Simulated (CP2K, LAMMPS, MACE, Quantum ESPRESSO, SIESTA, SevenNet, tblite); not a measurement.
**Site energies of a vacancy of Ge in glassy 58ZnO-42GeO2 (mol %) (104 atoms) across programs**

Aim: compare the energies of a vacancy of Ge at unlike sites of glassy 58ZnO-42GeO2 (mol %) (104 atoms), with plane waves as the reference.

The results are calculated values.

## 1. The cell

The cell holds 104 atoms (25 Zn, 18 Ge and 61 O), with edges of 11.10, 11.10 and 11.10 Å. Recipe: 104 atoms (25 Zn, 18 Ge, 61 O) placed at random at 4.35 g/cm³, melted at 4000 K for 10 ps at fixed volume with the Morse and Coulomb pair potential with partial charges (Pedone, Malavasi, Menziani, Cormack and Segre, J. Phys. Chem. B 110, 11780 (2006)). Quenched from 4000 K to 300 K at 200 K/ps and fixed volume, held 10 ps at zero pressure. Then the atoms were relaxed with MACE MPA-0 medium in the fixed cell.

## 2. The reference input

Quantum ESPRESSO 7.5: Kohn-Sham DFT, PBE, SSSP efficiency 1.3.0 pseudopotentials, plane waves. Its input, pw.in, for the unchanged cell:

```
&control
  calculation = 'scf'
  pseudo_dir = './pseudo'
  outdir = './tmp'
  disk_io = 'none'
  tprnfor = .true.
  tstress = .true.
/
&system
  ibrav = 0
  nat = 104
  ntyp = 3
  ecutwfc = 60
  ecutrho = 480
  nosym = .true.
  occupations = 'smearing'
  smearing = 'fd'
  degauss = 0.003675
/
&electrons
  conv_thr = 5.2e-07
  electron_maxstep = 100
  mixing_beta = 0.4
  mixing_mode = 'plain'
  diagonalization = 'david'
/
ATOMIC_SPECIES
Zn 65.380 Zn.upf
Ge 72.630 Ge.upf
O 15.999 O.upf
CELL_PARAMETERS angstrom
11.10324 0.00000 0.00000
0.00000 11.10324 0.00000
0.00000 0.00000 11.10324
ATOMIC_POSITIONS crystal
Zn 0.96062 0.22277 0.77121
Zn 0.68322 0.71912 0.73778
Zn 0.95643 0.41402 0.54948
Zn 0.39124 0.42304 0.07757
[... 98 atom lines left out ...]
O 0.73627 0.74265 0.09330
O 0.44710 0.24403 0.12600
K_POINTS gamma
```

```console
$ OMP_NUM_THREADS=1 mpirun -np 4 pw.x -in pw.in > output.txt
```

It took 8 min on 4 MPI ranks of Arm Neoverse V1, shared host; peak memory 5 GiB.

It converged with an r.m.s. force component of 0.064 eV/Å and a pressure of 1.0 GPa.

## 3. Programs and settings

The levels share the cells and solve them as single points, though not every level runs every cell. CPU time is summed over a level's finished runs, on a host shared with the other runs, so it is rough; the force column is the median over cells of the r.m.s. difference of force components from the reference.

| level | basis or training data | k-points | runs finished | CPU time | peak memory (GiB) | force difference (meV/Å) |
| --- | --- | --- | --- | --- | --- | --- |
| QE, PBE | plane waves, SSSP efficiency, 60/480 Ry | Γ | 4 of 4 | 3.6 h | 5 | reference |
| CP2K double zeta, PBE | DZVP-MOLOPT-SR, GTH-PBE potentials, 800 Ry | Γ | 3 of 3 | - | - | 51 |
| SIESTA DZP, PBE | DZP orbitals, shift 0.01 Ry, mesh 500 Ry | Γ | 3 of 3 | - | - | 367 |
| tblite GFN1-xTB | tight binding with its own dispersion term | Γ | 3 of 3 | - | - | 554 |
| MACE MPA-0 medium | trained on PBE(+U) plane-wave data | - | 4 of 4 | - | - | 126 |
| SevenNet 0 | trained on PBE(+U) plane-wave data | - | 4 of 4 | - | - | 108 |

Runs without a converged result: MACE MPA-0 medium, 1 relaxation (cut at the time limit). A level enters a table below only where it finished every cell that the table needs.

The reference's own r.m.s. force component runs from 64 to 156 meV/Å over these cells. MACE MPA-0 medium relaxed the atoms, so in the cells that it relaxed its own forces are small, and its entry isn't an independent test there.

## 4. The sites

Each changed cell was relaxed with MACE MPA-0 medium before the single points. Neighbours are the site's nearest atoms before the change.

| site | nearest atoms | their mean distance (Å) | atoms within 6 Å | largest move on relaxing (Å) | longest force left in the reference (eV/Å) |
| --- | --- | --- | --- | --- | --- |
| Ge31 | O6 | 1.93 | 67 | 1.94 | 0.78 |
| Ge40 | O4 | 1.78 | 68 | 1.79 | 0.77 |
| Ge38 | O4 | 1.77 | 64 | 2.16 | 0.88 |

## 5. Site energies

All changed cells hold the same atoms, so within one level their energies compare with no chemical potential. Energies in eV, less that of Ge31, the reference's cheapest site; the last column is the largest deviation from the reference once each row's mean is taken off.

| level | Ge31 | Ge40 | Ge38 | cheapest | largest deviation |
| --- | --- | --- | --- | --- | --- |
| QE, PBE | 0.00 | 0.26 | 0.55 | Ge31 | - |
| CP2K double zeta, PBE | 0.00 | 0.23 | 0.50 | Ge31 | 0.03 |
| SIESTA DZP, PBE | 0.00 | 0.02 | 0.80 | Ge31 | 0.25 |
| tblite GFN1-xTB | 0.00 | 0.85 | 1.42 | Ge31 | 0.49 |
| MACE MPA-0 medium | 0.00 | 0.44 | -0.32 | Ge38 | 0.64 |
| SevenNet 0 | 0.00 | 0.42 | 0.00 | Ge38 | 0.42 |

## 6. What came out

In the reference the cheapest site is Ge31 (O6) and the dearest Ge38 (O4), 0.55 eV higher. 3 of the 5 other levels pick the same cheapest site; MACE MPA-0 medium picks Ge38 and SevenNet 0 picks Ge38. CP2K double zeta, PBE follows the reference most closely (0.03 eV at worst) and MACE MPA-0 medium least (0.64 eV).

The other programs at PBE deviate by 0.25 eV at most, the learned potentials by 0.42 to 0.64 eV. The reference's gap of 1.27 eV in the unchanged cell becomes 1.68 eV between partly filled levels and the next empty one (Ge31), 1.67 eV between partly filled levels and the next empty one (Ge40) and 0.11 eV (Ge38).

Caveats: The geometries are those of MACE MPA-0 medium; forces of up to 0.88 eV/Å remain in the reference, so relaxing in DFT would lower the energies, by amounts that can differ from site to site and can change the order. The relaxation of Ge40 stopped before it converged. Defects interact with their periodic images. Neighbours of a vacancy can rebond in unlike ways from site to site, which enters the differences. Atoms moved by over 1 Å in some relaxations, so part of the differences can come from the host's rearranging. The reference has no spin polarisation, so cut bonds at a vacancy can't carry moments. Only 3 of the 18 Ge sites are compared. Learned potentials don't solve for electrons, so the charge or spin state of a defect can't be set in them. The quench rate of 200 K/ps is many orders above laboratory rates, so the cell is likely richer in defects and strain than a real sample. The reference samples only Γ, in a cell whose shortest periodic width is 11 Å. The reference isn't exact: its cutoffs and mesh weren't converged further here. SIESTA's automatically made basis is far from complete, and its potentials were converted by us (checked for H, C, O, Si, Ge and Ca alone). Spin–orbit coupling is left out. Where levels are smeared, the DFT runs use Fermi–Dirac occupations at 580 K (0.05 eV), and energies are free energies.

[Logs are printed without paths, hosts, clocks, repeated set-up lines and the standing remarks that a program may print on its own settings, such as how far it seeks lower states.]

[Hosts, paths, dates, database ids (printed as entryN), source tags and the programs' standing remarks are cut or masked in the printed files.]
